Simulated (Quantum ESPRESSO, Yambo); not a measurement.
# Quasiparticle gap of Mg2Ge (Fm-3m) in Yambo, part 2 of 3

How does a plane-wave GW calculation on Mg2Ge (Fm-3m) run from the first input to the gap?

Quantum ESPRESSO 7.5 and Yambo 5.3.0; PBE and many-body steps on it, plane waves. Known limits of the many-body steps: not at the basis limit; no spin-orbit coupling; coarse k mesh.

So far. Step 2 (Ground state): The gap is indirect, with the least direct gap 0.91 eV higher. Step 3 (Bands along the symmetry lines): The gap is 0.135 eV, as in the run before at this level.

The database entry behind the starting cell differs from later determinations by our own check (0.1 to 0.3 % short, probably kX units), so it need not match the best structure at ambient conditions.

## 4. Empty states on the mesh, 4×4×4 mesh, 116 bands

Level of this step: DFT, PBE, plane waves, norm-conserving pseudopotentials (Quantum ESPRESSO).

The sums over transitions need many empty states on a uniform mesh; this step solves for them.

The input, pw.in:

```
&control
  calculation = 'nscf'
  prefix = 'x'
  outdir = 'o'
  pseudo_dir = 'pseudo'
/
&system
  ibrav = 0
  nat = 3
  ntyp = 2
  ecutwfc = 116.0
  nbnd = 116
  force_symmorphic = .true.
/
&electrons
  conv_thr = 1e-9
  electron_maxstep = 80
  diago_full_acc = .true.
  diago_thr_init = 5e-6
/
ATOMIC_SPECIES
  Mg 24.305 Mg.upf
  Ge 72.63 Ge.upf
CELL_PARAMETERS angstrom
  0.0000000000 3.1890000000 3.1890000000
  3.1890000000 0.0000000000 3.1890000000
  3.1890000000 3.1890000000 -0.0000000000
ATOMIC_POSITIONS crystal
  Mg 0.2500000000 0.2500000000 0.2500000000
  Mg 0.7500000000 0.7500000000 0.7500000000
  Ge 0.0000000000 0.0000000000 0.0000000000
K_POINTS automatic
  4 4 4 0 0 0
```

Started as:

```sh
OMP_NUM_THREADS=1 mpirun -n 4 pw.x -nk 4 -in pw.in > pw.out
```

Log:

```text
[banner, memory and clock lines left out]
Program PWSCF v.7.5 starts

     Atomic positions and unit cell read from directory:
     o/x.save/

     Message from routine setup:
     using ibrav=0 with symmetry is DISCOURAGED, use correct ibrav instead

     G-vector sticks info

     bravais-lattice index     =            0
     lattice parameter (alat)  =       8.5225  a.u.
     unit-cell volume          =     437.7137 (a.u.)^3
     number of atoms/cell      =            3
     number of atomic types    =            2
     number of electrons       =        42.00
     number of Kohn-Sham states=          116
     kinetic-energy cutoff     =     116.0000  Ry
     charge density cutoff     =     464.0000  Ry
     Exchange-correlation= PBE
                           (   1   4   3   4   0   0   0)

     celldm(1)=   8.522527  celldm(2)=   0.000000  celldm(3)=   0.000000
     celldm(4)=   0.000000  celldm(5)=   0.000000  celldm(6)=   0.000000

     crystal axes: (cart. coord. in units of alat)
               a(1) = (   0.000000   0.707107   0.707107 )
               a(2) = (   0.707107   0.000000   0.707107 )
               a(3) = (   0.707107   0.707107  -0.000000 )

     reciprocal axes: (cart. coord. in units 2 pi/alat)
               b(1) = ( -0.707107  0.707107  0.707107 )
               b(2) = (  0.707107 -0.707107  0.707107 )
               b(3) = (  0.707107  0.707107 -0.707107 )
     Pseudo is Norm-conserving, Zval = 10.0
     Generated using ONCVPSP code by D. R. Hamann
     Using radial grid of 1510 points,  4 beta functions with:
     Pseudo is Norm-conserving + core correction, Zval = 22.0
     Generated using ONCVPSP code by D. R. Hamann
     Using radial grid of 1560 points,  6 beta functions with:
     Mg               10.00    24.30500     Mg( 1.00)
     Ge               22.00    72.63000     Ge( 1.00)

     48 Sym. Ops., with inversion, found

   Cartesian axes

     site n.     atom                  positions (alat units)
         1        Mg     tau(   1) = (   0.3535534   0.3535534   0.3535534  )
         2        Mg     tau(   2) = (   1.0606602   1.0606602   1.0606602  )
         3        Ge     tau(   3) = (   0.0000000   0.0000000   0.0000000  )

     number of k points=     8
                       cart. coord. in units 2pi/alat
        k(    1) = (   0.0000000   0.0000000   0.0000000), wk =   0.0312500
        k(    2) = (   0.1767767   0.1767767  -0.1767767), wk =   0.2500000
        k(    3) = (  -0.3535534  -0.3535534   0.3535534), wk =   0.1250000
[...]
k(    7) = (  -0.7071068   0.0000000   0.0000000), wk =   0.0937500
        k(    8) = (  -0.7071068   0.3535534   0.0000000), wk =   0.1875000

     Dense  grid:    74129 G-vectors     FFT dimensions: (  60,  60,  60)

     The potential is recalculated from file :
     o/x.save/charge-density

     Starting wfcs are   23 randomized atomic wfcs +   93 random wfcs

     Band Structure Calculation

     End of band structure calculation

          k = 0.0000 0.0000 0.0000 (  9257 PWs)   bands (ev):

  -155.2769-102.4054-102.4054-102.4054 -68.6299 -68.6270 -35.4075 -35.4075
   -35.4075 -35.3938 -35.3938 -35.3938 -16.1335 -16.1335 -16.1335 -16.1154
   -16.1154  -2.2447   7.5212   7.5212   7.5212   8.5667  10.3316  10.3316
    10.3316  13.6507  13.6507  13.6739  14.5997  14.5997  14.5997  18.3910
[...]
[... 3 further rows ...]
[...]
71.7452  71.7744  71.7744  71.7744

          k = 0.1768 0.1768-0.1768 (  9258 PWs)   bands (ev):

  -155.2769-102.4054-102.4054-102.4054 -68.6295 -68.6275 -35.4057 -35.4056
[...]
[... 3 further rows ...]
[...]
71.8408  71.8408  72.9589  73.5448

          k =-0.3536-0.3536 0.3536 (  9264 PWs)   bands (ev):

  -155.2769-102.4054-102.4054-102.4054 -68.6285 -68.6285 -35.4012 -35.4009
[...]
51.2502  51.5717  51.5717  51.8001  51.9257  51.9257  52.5018  52.5018
     [... 3 further rows ...]
    68.0018  69.5906  70.2637  70.2637  70.3200  70.3200  72.7050  72.9475
    72.9762  72.9762  73.6606  73.6606

          k = 0.3536 0.0000 0.0000 (  9229 PWs)   bands (ev):

     [... further k-points ...]

     highest occupied, lowest unoccupied level (ev):     7.5212    7.6559

     XML data file, pseudopotentials, collected wavefunctions
```

Elapsed: 13 s, on 4 MPI ranks of Arm Neoverse V2, shared host; peak memory 0.62 GiB.

This step gave:

```yaml
gap: 0.1347 eV
k_of_the_valence_top: 0, 0, 0
k_of_the_conduction_bottom: 0, -0.5, -0.5
least_direct_gap: 1.045 eV
k_points_computed: 8
lowest_point_of_the_top_converged_band_above_the_valence_top: 63.8229 eV
```

On this mesh the gap is 0.135 eV.

## 5. Conversion and set-up

This step: Yambo 5.3.0; conversion and set-up on PBE, plane waves, norm-conserving pseudopotentials.

The states are converted to the many-body program's format and the q mesh is built.

Started as:

```sh
(cd o/x.save; p2y > p2y.log; mv SAVE ../..); yambo > setup.log
```

Log:

```text
 Yambo, version 5.3.0

 [02] CORE Variables Setup
 =========================

  [02.01] Unit cells
  ==================

  Cell kind             :  FCC
  Atoms in the cell     :  Mg  Ge
  number of Mg atoms    :  2
  number of Ge atoms    :  1

  List of atomic masses
  Mass of Mg    :  24.30500
  Mass of Ge    :  72.63000

  List of atomic coordinates    : [cc]
  Mg1       :  3.013168  3.013168  3.013168  order 1
  Mg2       :  9.039505  9.039505  9.039505  order 2
  Ge1       :  0.000000  0.000000  0.000000  order 3

  Alat factors          :  6.026337  6.026337  6.026337 [a.u.]
  Direct lattice volume :  437.7137 [a.u.]
  Direct lattice vectors:  A[ 1 ]  A[ 2 ]  A[ 3 ]
   A[ 1 ]:  0.000000  1.000000  1.000000  [iru]
   0.000000  6.026337  6.026337  [cc]
   A[ 2 ]:  1.000000  0.000000  1.000000  [iru]
   6.026337  0.000000  6.026337  [cc]
   A[ 3 ]:  1.000000  1.000000 -0.000000  [iru]
   6.026337  6.026337 -0.000000  [cc]

  Recip. lattice volume :  0.566695 [a.u.]
  Recip. lattice vectors:  B[ 1 ]  B[ 2 ]  B[ 3 ]
   B[ 1 ]: -0.500000  0.500000  0.500000  [iku]
  -0.521311  0.521311  0.521311  [cc]
   B[ 2 ]:  0.500000 -0.500000  0.500000  [iku]
   0.521311 -0.521311  0.521311  [cc]
   B[ 3 ]:  0.500000  0.500000 -0.500000  [iku]
   0.521311  0.521311 -0.521311  [cc]

  [02.02] Symmetries
  ==================

  Inversion symmetry    : yes
  Spatial inversion     : yes
  Inversion index       :  25
  K-space Time-reversal : no
  Magnetic symmetries   : no
  Group table correct   : yes
  Symmetries units      :  [cc]

   [S  1]:   1.0000      0.34643E-16  0.34643E-16  0.34643E-16   1.0000     -0.34643E-16 -0.34643E-16 -0.34643E-16   1.0000
   [S  2]:  -1.0000     -0.34643E-16  0.34643E-16 -0.34643E-16  -1.0000     -0.34643E-16  0.34643E-16  0.34643E-16   1.0000
   [S  3]:  -1.0000      0.34643E-16 -0.34643E-16 -0.34643E-16   1.0000      0.34643E-16  0.34643E-16 -0.34643E-16  -1.0000
[...]
[... 36 further rows ...]
   [S 47]:  0.34643E-16   1.0000     -0.34643E-16 -0.34643E-16  0.34643E-16  -1.0000       1.0000     -0.34643E-16  0.34643E-16
   [S 48]:  0.34643E-16  -1.0000      0.34643E-16 -0.34643E-16 -0.34643E-16   1.0000       1.0000      0.34643E-16 -0.34643E-16

  [02.03] Reciprocal space
  ========================

  nG shells         :   572
  nG charge         :   74129
  nG WFs            :  10807
  nC WFs            :   9272
  G-vecs. in first 57 shells:  [ Number ]
     1    9   15   27   51   59   65   89  113
    137   169   181   229   259   283   307   331   339
    387   411   459   531   537   561   609   645   701
[...]
2109  2133  2229
  ...
  Shell energy in first 57 shells:  [ mHa ]
[...]
14131.8      14539.4      14675.3      15626.5      15762.3      16305.9      16713.5      17392.9      17800.6
[...]
K/Q-points units:
  rlu = crystal or reduced units; cc = cartesian coordinates; iku = interal k-units

  K [1]          [rlu]:  0.000000  0.000000  0.000000
         WF components:   9257
  K [2]          [rlu]: -0.90851E-17  0.47927E-17  0.25000
         WF components:   9258
  K [3]          [rlu]:  0.15901E-16  0.15901E-16 -0.50000
         WF components:   9264
  K [4]          [rlu]: -0.10433E-16  0.25000      0.25000
         WF components:   9229
  K [5]          [rlu]:  0.23852E-16  0.25000     -0.50000
         WF components:   9232
  [... 2 further k-points ...]
  K [8]          [rlu]:  0.250000 -0.500000 -0.250000
         WF components:   9224

  [02.05] Energies & Occupations
  ==============================

  [X] === General ===
  [X] Electronic Temperature                        :  0.000000  0.000000 [eV K]
  [X] Bosonic    Temperature                        :  0.000000  0.000000 [eV K]
  [X] Finite Temperature mode                       : no
  [X] El. density                                   :  0.64752E+24 [cm-3]
  [X] Fermi Level                                   :  7.521219 [eV]

  [X] === Gaps and Widths ===
  [X] Conduction Band Min                           :  0.134711 [eV]
  [X] Valence Band Max                              :  0.000000 [eV]
  [X] Filled Bands                                  :  21
  [X] Empty Bands                                   :   22  116
  [X] Direct Gap                                    :  1.045468 [eV]
  [X] Direct Gap localized at k                     :  1
  [X] Indirect Gap                                  :  0.134711 [eV]
  [X] Indirect Gap between kpts                     :   1   7
  [X] Last valence band width                       :  2.717375 [eV]
  [X] 1st conduction band width                     :  2.645847 [eV]

  E @ K [1]:  [eV]
  -162.7981 -109.9266 -109.9266 -109.9266  -76.1511  -76.1482  -42.9288  -42.9288
  -42.92875 -42.91499 -42.91499 -42.91499 -23.65475 -23.65475 -23.65475 -23.63667
   -23.6367     -9.76588    -0.295222E-8 -0.121073E-8   0.00000      1.04547      2.81035      2.81035
[...]
occ @ K [1]
[...]
E @ K [2]:  [eV]
[...]
occ @ K [2]
[...]
E @ K [3]:  [eV]
[...]
occ @ K [3]
[...]
E @ K [4]:  [eV]
[...]
occ @ K [4]
[...]
E @ K [5]:  [eV]
[...]
occ @ K [5]
[...]
[... 2 further k-points ...]
  E @ K [8]:  [eV]
[...]
occ @ K [8]
[...]
0.000000  0.000000  0.000000  0.000000  0.000000  0.000000  0.000000  0.000000
   0.000000  0.000000  0.000000  0.000000  0.000000  0.000000  0.000000  0.000000

 [03] Transferred momenta grid and indexing
 ==========================================

 IBZ Q-points                                      :   8
 BZ  Q-points                                      :   64

 K/Q-points units:
 rlu = crystal or reduced units; cc = cartesian coordinates; iku = interal k-units

 Q [1]          [rlu]:  0.000000  0.000000  0.000000
 Q [2]          [rlu]: -0.35706E-16 -0.79505E-17  0.25000
 Q [3]          [rlu]:  0.15901E-16  0.15901E-16 -0.50000
[...]
Q [7]          [rlu]:  0.20865E-16 -0.50000     -0.50000
 Q [8]          [rlu]:  0.250000 -0.500000 -0.250000

  [03.01] X indexes
  =================

   [03.01.01] Sigma indexes
   ========================

 [06] Game Over & Game summary
```

(Part 2 of 3 ends here.)

[Paths, hosts, dates, memory and timing lines, banners, echoed tables and standing remarks are left out of the program output.]

[Logs are printed without paths, hosts, clocks, repeated set-up lines and the standing remarks that a program may print on its own settings, such as how far it seeks lower states.]

[Runs of the session that timed out or met a known fault of the program may be left out.]

[Hosts, paths, dates, database ids (printed as entryN), source tags and the programs' standing remarks are cut or masked in the printed files.]
